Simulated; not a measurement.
# Y_In (+1) in a 80-atom cell of In2O3 (R-3c), part 2 of 2

Wanted: the geometry of Y_In at charge +1 in In2O3 (R-3c), and the states that it brings. We take a cell of 80 host atoms with 1 In taken out and 1 Y put in.

Plane-wave PAW DFT, r2SCAN; relaxation and single points of a defect supercell at fixed charge in a uniform background.

So far: Starting point; Relaxing the atoms, r2SCAN.

## (3) Single point

Level of this step: plane-wave PAW DFT, r2SCAN; single point of a charged defect supercell on the structure relaxed with r2SCAN; PAW set soft_1.

The relaxed structure is kept and the sampling changed to a 2×2×2 shifted mesh. This run also reports how far each state near the gap is spread, and the spin density at the nuclei.

The sampling is now a 2×2×2 shifted mesh.

Contents of qp1_M1.point/input.yaml:

```yaml
crystal:
  checkpoint: "../qp1_M1.relax.run"
  host: checkpoint
total_charge: 1
basis:
  ecutwfc: 500
  xc_grid: 2
hamiltonian:
  xc: r2scan
  pseudopotentials: { kind: paw, paw: { folder: soft_1 } }
kpoints:
  mp_grid: { grid: [2, 2, 2], shift: [0.5, 0.5, 0.5] }
magnetization:
  spin_polarized: true
  initial_magnetization: 1
  spin_locking: { lock_magnetization: hard }
scf:
  occupations: { method: fermi_dirac, width: 0.01 }
  max_iter: 60
output:
  forces: true
  eigenvalues: true
  charged_corrections:
    epsilon: [5.22, 5.22, 4.98]
    static_epsilon: [12.14, 12.14, 15.15]
    defect_position: [0.428533, 0.428533, 0.428533]
  eigenstates: { localisation: true }
  populations: true
  efg: {}
  band_densities: [{ bands: [v1, v1] }, { bands: [c1, c1] }]
  write_density: true
  write_potential: true
  volumetric_format: npy
checkpoint:
  read: "../qp1_M1.relax.run"
  write: "../qp1_M1.point.run"
  compress: false
  write_wavefunctions: false
  write_every: 100000
```

The run is started by

```bash
$ dft run input.yaml --threads 4 --pin off --max-ram 15073MiB --backend cpu --events-out ev --progress --plain --runs-dir out
```

Numbers of over 12 decimals in the logs are rounded to 6 here.

What it wrote:

```text
[...]
crystal.checkpoint: the structure is that of <dir>, a `relax` run, at its step 6: its result, under r2scan at a charge of 1 e; 80 atoms read, 0 with a starting moment; crystal.structure_sha256 for this input is
Y, In: output.efg is read without spin–orbit coupling, which moves field gradients at and beside such atoms by some per cent and up to a factor of two; PAW files take it under magnetization.noncollinear and magnetization.spin_orbit
[...]
Crystal: 80 atoms, lattice volume = 1020.616 Å³
Basis set: ecut = 500 eV, 25859 PW (Γ), exchange–correlation on 180×180×180 points (8 copies of the dense FFT grid, shifted against one another)
Bands: 431, of which v1, the nominal top of the filled ones, is band 351 counted from 1 (350 counted from 0)
Symmetry: 1 space group operations
[...]
k-points: 4 of 8 (time reversal used)
[...]
Stability of the state it starts from, as read at its close in the collinear treatment: not read, because the mixer in use, unlike msr1, does not test its closes by its own steps (another_mixer); its run was given moments
Starting moments: Σ|m| = 1 μB on 80 of 80 sites; this step starts from the density that it was given
[...]
SCF iter   1: F=—  HF=-205154.679484 eV  |F-HF|=—  |Δ(HF+E_count)|=         —  Δρ=1.79e-3 (↑3.86e-4 ↓1.79e-3)  dr2=2.81e-2  dr2_τ=4.23e-4  dr2_m=7.23e-3  M=1.000 μB ∫|m|=1.211 μB  β_m=1.20  ethr=4.05e-6  ⟨swp⟩=4.5  Hψ=21057  notcnv=0
[...]
spin=Collinear: Kerker preconditioning applied to the charge; magnetization (m = ρ↑ − ρ↓) channel mixes plain (no charge-response kernel on spin).
SCF iter   2: F=—  HF=-205154.680934 eV  |F-HF|=—  |Δ(HF+E_count)|=   1.45e-3  Δρ=8.03e-4 (↑6.24e-4 ↓8.03e-4)  dr2=1.60e-2  dr2_τ=7.21e-5  dr2_m=1.28e-4  M=1.000 μB ∫|m|=1.210 μB  β_m=1.20  ethr=4.01e-6  ⟨swp⟩=2.0  Hψ=6794  notcnv=0  κ⁻¹=1.0e0(r=1)
[...]
SCF iter  16: F=-205154.683426 eV  HF=-205154.683426 eV  |F-HF|=1.92e-9  |Δ(HF+E_count)|=   1.56e-8  Δρ=1.09e-6 (↑1.03e-6 ↓1.09e-6)  dr2=4.21e-8  dr2_τ=4.73e-10  dr2_m=2.73e-10  M=1.000 μB ∫|m|=1.205 μB  ethr=1.05e-11  ⟨swp⟩=6.0  Hψ=15852  notcnv=0
SCF 1 converged in 16 iterations: F = -205154.683426 eV  dr2 = 4.21e-8
[...]
this state was not tested for a lower state beside it, because the mixer in use, unlike msr1, does not test its closes by its own steps (another_mixer; see scf.mixing.algorithm and scf.lower_state_search)
SCF converged after 16 iterations
Magnetization: 1.0000 μB (351.0000 up, 350.0000 down)
Absolute magnetization: 1.2093 μB (∫|ρ↑−ρ↓|, with the PAW one-centre terms)
[...]
Per-site moments (μB) at R_I (Å): [(0.000654152, 0.876397), (-0.000276037, 0.903143), (0.000414984, 0.877702), [... 77 left out ...]
Free energy (F): -205154.683426 eV
[...]
Internal energy: -205154.668717 eV  (E = F + TS)
E sigma→0 (E₀):  -205154.676071 eV
Entropy (-TS):   -0.014708 eV (-0.184 meV/atom)
Fermi energy:    8.485653 (↑ 9.660825, ↓ 8.485653) eV
[...]
--- Forces (eV/Å), atoms counted from 1 ---
  atom   1  In     0.02674819    -0.00216143     0.05668897
  atom   2  Y      0.01681339    -0.04614748    -0.02035882
  [... 13 atoms left out ...]
  atom  16  O     -0.00878218     0.00608824    -0.02083638
  [... 2 atoms left out ...]
  atom  19  O     -0.00254289     0.00606677     0.01733654
  [... 7 atoms left out ...]
  atom  27  O      0.00235005     0.01261781    -0.02331700
  atom  28  O      0.00223138     0.04831714     0.01521522
  [... 16 atoms left out ...]
  atom  45  O      0.01193317    -0.00091501    -0.03096875
  [... 4 atoms left out ...]
  atom  50  O      0.02713901    -0.00288913     0.02298022
  [... 3 atoms left out ...]
  atom  54  In    -0.05002192    -0.00099229     0.00237375
  [... 9 atoms left out ...]
  atom  64  In     0.02622414     0.00227257    -0.01085274
  [... 16 atoms left out ...]
  max |Σ_I F_I| component: 7.27e-4 eV/Å
--- PAW observables at the nuclei: V_zz in 10²¹ V/m², potentials from the cell's mean, atoms counted from 1 ---
  atom   1  In V_zz =    +5.005124   η = 0.0124   by run symmetry: allowed
            electrostatic potential = -7942.354701 V   contact ρ = 1198054.480386 e/Å³   contact ρ_s (e/Å³): all electrons -0.325474, valence -0.312257
  atom   2  Y  V_zz =    +6.190037   η = 0.0254   by run symmetry: allowed
[...]
atom  16  O  V_zz =    -5.590437   η = 0.5390   by run symmetry: allowed
[...]
atom  19  O  V_zz =    -4.795329   η = 0.9143   by run symmetry: allowed
[...]
atom  27  O  V_zz =    -5.559587   η = 0.5634   by run symmetry: allowed
[...]
atom  28  O  V_zz =    -4.753246   η = 0.9520   by run symmetry: allowed
[...]
atom  45  O  V_zz =    -5.554643   η = 0.5584   by run symmetry: allowed
[...]
atom  50  O  V_zz =    -4.731610   η = 0.9392   by run symmetry: allowed
[...]
atom  54  In V_zz =    +4.355912   η = 0.2832   by run symmetry: allowed
[...]
atom  64  In V_zz =    +4.298053   η = 0.2418   by run symmetry: allowed
[...]
F Makov-Payne    = n/a  (the rows are of the electrons' constant alone; dft place-levels tells what screens the charge)
[...]
--- Band table (eV; the first three rows and the last of 8) ---
[...]
[... further k-points left out ...]
--- Löwdin populations: 80 sites ---
  site symbol       q [e]    m [muB]
     0     In     11.7386    -0.0041
     1      Y      9.6929    -0.0045
  [... 13 atoms left out ...]
    15      O      6.7604     0.0287
  [... 2 atoms left out ...]
    18      O      6.7551     0.0286
  [... 7 atoms left out ...]
    26      O      6.7616     0.0229
    27      O      6.7562     0.0234
  [... 16 atoms left out ...]
    44      O      6.7606     0.0264
  [... 4 atoms left out ...]
    49      O      6.7562     0.0246
  [... 3 atoms left out ...]
    53     In     11.7386    -0.0040
  [... 9 atoms left out ...]
    63     In     11.7391    -0.0042
  [... 16 atoms left out ...]
  spilling = 0.003651 (of n_electrons = 701.000000)
--- Band densities, each state counted as filled ---
  window                                       electrons  max residual (eV)  cut levels
  bands: [v1, v1]                    1.000000 + 1.000000             1.5e-8           0
  bands: [c1, c1]                    1.000000 + 1.000000             2.1e-4           0
```

Elapsed: 14 min, on 4 threads of Arm Neoverse V1, shared host; peak memory 11 GiB.

Under r2SCAN at a 2×2×2 shifted mesh the largest force component on this structure is 0.07 eV/Å.

From eigenstates.tsv, first k-point; energies on the run's zero. The participation number counts the atoms that a state is spread over, of 80; bands count from 0.

```csv
spin,band,energy (eV),occupation,participation,largest share on,share
down,345,8.435,0.99,48.6,O8,0.04
down,346,8.451,0.97,49.0,O10,0.04
down,347,8.453,0.96,50.1,O77,0.04
down,348,8.475,0.75,50.7,O27,0.03
down,349,8.476,0.72,48.3,O45,0.04
down,350,8.483,0.57,44.2,O16,0.04
down,351,10.876,0.00,79.1,In72,0.01
down,352,12.670,0.00,78.9,O30,0.01
down,353,13.903,0.00,73.5,O68,0.02
down,354,13.935,0.00,72.7,In51,0.02
down,355,13.964,0.00,58.2,In4,0.04
up,345,8.387,1.00,47.4,O35,0.03
up,346,8.408,1.00,48.4,O10,0.04
up,347,8.409,1.00,51.6,O16,0.03
up,348,8.427,1.00,53.6,O25,0.03
up,349,8.428,1.00,47.9,O49,0.04
up,350,8.431,1.00,48.9,O59,0.04
up,351,10.863,0.00,79.1,In72,0.01
up,352,12.652,0.00,78.9,O30,0.01
up,353,13.882,0.00,73.5,O68,0.02
up,354,13.913,0.00,72.7,In51,0.02
up,355,13.943,0.00,58.0,In4,0.04
```

Valence electrons by atom (Löwdin), nearest atoms first, with the excess over far atoms of the same element, which can also hold differences between inequivalent host sites (the log counts sites from 0):

```csv
atom,distance from the centre (Å),electrons,excess
Y2,0.06,9.693,-
O50,2.21,6.756,-0.017
O28,2.21,6.756,-0.017
O19,2.22,6.755,-0.018
O45,2.28,6.761,-0.013
O27,2.29,6.762,-0.012
O16,2.29,6.760,-0.013
In1,3.13,11.739,0.009
```

The atoms' spheres hold 1.02 of the 1 μB, none over 0.03 μB.

Isotropic hyperfine couplings from the contact spin densities (Fermi contact term with core polarisation, no dipolar part), the largest:

```csv
atom,isotope,distance from the centre (Å),contact spin density (e/Å³),A (MHz)
In33,115In,4.01,-0.433,-63.2
In53,115In,4.01,-0.392,-57.3
In13,115In,4.01,-0.375,-54.8
In52,115In,5.50,-0.363,-53.1
In72,115In,7.99,-0.349,-50.9
In63,115In,4.01,-0.348,-50.8
In64,115In,3.28,-0.347,-50.6
In44,115In,6.39,-0.345,-50.4
In71,115In,6.59,-0.339,-49.5
In32,115In,5.51,-0.337,-49.2
```

Spin density in the ac plane at fractional y = 0.429, through the centre, with atoms of Y and O and In within 0.45 Å of it.

Ten even steps from '0' (-0.04 × 1e-2 e/Å³) to '9' (2.28 × 1e-2 e/Å³), each cell a mean:
```
000000000000000000000000000000000
000000000000000000000000000000110
000000000000000000000000000000000
000000000000000000000000000000000
000000000000000000000000000000000
000000000000000100000000000000011
310000000000001331000000000000014
320000013420000122100000231000002
110000003972000000000000145200000
000000000232000000000000001110000
000000000000000000000000000000000
000000000000000000000000000000000
000000000000000000000000000000000
000000001000000000000000000000000
000000000000000000000000000000000
000000000000000000000000000000000
000000000000000000000000000000000
000000000000001110000000000000000
210000000000001342000000000000012
321000013210000144100000342000001
000000013531000001100000267310000
000000000111000000000000012210000
000000000000000000000000000000000
000000000000000000000000000000000
```
Columns run along a (11.6 Å), rows up along c (11.6 Å). Atoms in or near the plane, at fractional coordinates: Y at (0.43, 0.43), O at (0.27, 0.13), In at (0.43, 0.93), O at (0.27, 0.63), In at (0.93, 0.43), O at (0.77, 0.13), In at (0.93, 0.93), O at (0.77, 0.63).

Electrostatic potential energy in the ac plane at fractional y = 0.429, through the centre, with atoms of Y and O and In within 0.45 Å of it. With pseudopotentials it is smooth inside the atoms' cores, unlike the true potential.

Values in eV, 13 rows by 16 columns, each cell a mean:
```
  6  14  14  13  12  -5 -25 -20   5  14  15  14  12  -6 -25 -20
 -6  12  13  10   9   9 -10 -22  -6  12  13  10   9   9 -10 -22
  8  12  13   8   0   6  11   7   8  12  13   8   0   7  11   6
 -6  12  14  11   2   7  12   0  -6  12  14  12   4   6  12   0
  6   9  11  10 -14   2  13  13   5   9  11  11 -14   0  14  14
 14  13  11  12  10   6   8  12  14  12  11  12  10   5  10  13
 12  14  14  13  11  -8 -23 -10   9  14  14  14  12  -6 -19  -6
 -3  13  14  12  11   2 -23 -26  -8  12  14  12  11   2 -22 -25
  0  11  12   8   4  10   5  -9  -3  10  12   8   4  10   5  -8
  5  13  14  10   1   4  12   4   5  12  14  11   2   4  12   4
 -8   9  13  11  -6   6  13   6 -10  10  13  11  -7   7  13   7
 14  11  10  12  -1  -1  13  15  14  11  10  12  -1  -1  13  14
 14  14  13  13  11   1  -3   8  14  14  13  13  11   1  -3   8
```
Columns run along a (11.6 Å; values clipped at the 3rd and 97th percentile), rows up along c (11.6 Å). Atoms in or near the plane, at fractional coordinates: Y at (0.43, 0.43), O at (0.27, 0.13), In at (0.43, 0.93), O at (0.27, 0.63), In at (0.93, 0.43), O at (0.77, 0.13), In at (0.93, 0.93), O at (0.77, 0.63).

Valence density in the ac plane at fractional y = 0.429, through the centre, with atoms of Y and O and In within 0.45 Å of it. It is the smooth field of the valence electrons, not physical close to the nuclei.

Values in units of 1e0 e/Å³, 13 rows by 16 columns, each cell a mean:
```
0.3 0.1 0.1 0.3 0.3 0.8 6.1 4.2 0.3 0.1 0.1 0.3 0.3 0.9 6.1 4.2
0.7 0.1 0.1 0.3 0.5 0.3 1.9 4.1 0.8 0.1 0.1 0.3 0.5 0.3 1.9 4.1
0.3 0.1 0.1 0.2 0.4 0.2 0.2 0.5 0.3 0.1 0.1 0.2 0.4 0.2 0.2 0.5
1.7 0.3 0.1 0.5 0.8 0.3 0.2 1.3 1.7 0.3 0.1 0.4 0.7 0.3 0.2 1.2
0.9 0.5 0.1 0.5 2.4 1.1 0.1 0.3 0.9 0.5 0.1 0.4 2.4 1.3 0.1 0.2
0.1 0.1 0.1 0.1 0.4 0.6 0.3 0.1 0.1 0.1 0.1 0.1 0.4 0.8 0.3 0.1
0.1 0.0 0.1 0.2 0.1 0.8 2.3 1.1 0.1 0.0 0.1 0.2 0.2 0.8 3.3 1.3
0.7 0.1 0.1 0.3 0.5 0.4 2.4 3.1 0.8 0.1 0.1 0.3 0.5 0.5 5.0 6.1
0.5 0.1 0.1 0.2 0.4 0.2 0.3 1.0 0.5 0.1 0.1 0.2 0.4 0.2 0.4 1.3
0.8 0.1 0.1 0.2 0.4 0.3 0.2 1.0 0.8 0.1 0.1 0.2 0.4 0.3 0.2 1.0
1.9 0.5 0.1 0.5 1.7 0.6 0.1 0.9 2.0 0.5 0.1 0.6 1.8 0.6 0.1 0.8
0.2 0.3 0.1 0.2 1.5 1.4 0.2 0.1 0.3 0.3 0.1 0.2 1.5 1.3 0.2 0.1
0.0 0.0 0.1 0.1 0.2 0.5 0.8 0.2 0.0 0.0 0.1 0.1 0.1 0.5 0.8 0.2
```
Columns run along a (11.6 Å), rows up along c (11.6 Å). Atoms in or near the plane, at fractional coordinates: Y at (0.43, 0.43), O at (0.27, 0.13), In at (0.43, 0.93), O at (0.27, 0.63), In at (0.93, 0.43), O at (0.77, 0.13), In at (0.93, 0.93), O at (0.77, 0.63).

From the caveats of place-levels on the r2SCAN run of this state at a 2×2×2 shifted mesh, each cut to its opening words:

- charge +1 (1 μB): it parts from the run at its places by a charge that spreads by about 4.4 Å along one vector (1.6 Å or more is wide), by its potential at epsilon [5.22, 5.22, [...]
- charge +1 (1 μB): a band-filling correction moves a carrier to the host's band edge, which changes its energy by -0.108 eV
- charge +1 (1 μB): flagged: stability check not made

## (4) Results

| Property | Result |
| --- | --- |
| charge | +1 |
| total moment | 1.00 μB, locked in the input |
| energy gained in the first finished relaxation of this state as set up | 1.45 eV, from the randomly displaced start |
| largest displacement from the ideal sites | 0.09 Å |
| neighbours of Y2 | O 2.19, O 2.19, O 2.19, O 2.33, O 2.33, O 2.33 Å |
| move of Y2 off its site | 0.06 Å |
| states at the filling edge | filled in part |

In words: At charge +1 the cell relaxes by 1.45 eV from its start (a figure that depends in part on that start) in its first finished relaxation; after the last one (r2SCAN) atoms stand up to 0.09 Å from the ideal sites. place-levels (r2SCAN) holds charge +1 at 1 μB, and puts (+1/0) at 0.00 eV (with band filling) above the valence top, with a gap of 1.80 eV. The energy fell by 1.455 eV from the randomly displaced start; against the sites as typed, O19 ends farthest off, by 0.09 Å, once the mean shift is taken out. Against a neutral run at the same places, place-levels reads the difference in charge as wide (4.38 Å where it is widest against the cell, wide from 1.57 Å); the carrier so read can be that of either run. Under r2SCAN at a 2×2×2 shifted mesh, some levels at the filling edge are filled in part, under a smearing of 0.01 eV. Under r2SCAN at a 2×2×2 shifted mesh, the place-levels run that reads this state adds a band-filling term of -0.11 eV, which it does where it finds carriers beyond a band edge of the host. Under r2SCAN the spin or a carrier reads as spread out; as far as it is, those hyperfine couplings shrink as the cell grows and aren't those of a centre alone. Keep in mind: r2SCAN makes the gap too small and tends to spread out bound carriers; spin–orbit coupling, which can matter with heavy atoms, is left out.

[Logs are printed without paths, hosts, clocks, repeated set-up lines and the standing remarks that a program may print on its own settings, such as how far it seeks lower states.]

[Hosts, paths, dates, database ids (printed as entryN), source tags and the programs' standing remarks are cut or masked in the printed files.]

[A defect's name tells the site on which it was built; relaxed atoms can leave that site.]

[For some hosts the program warned that the k-mesh of the response run may be too coarse for force constants and the static dielectric constant; such warnings are not shown here.]
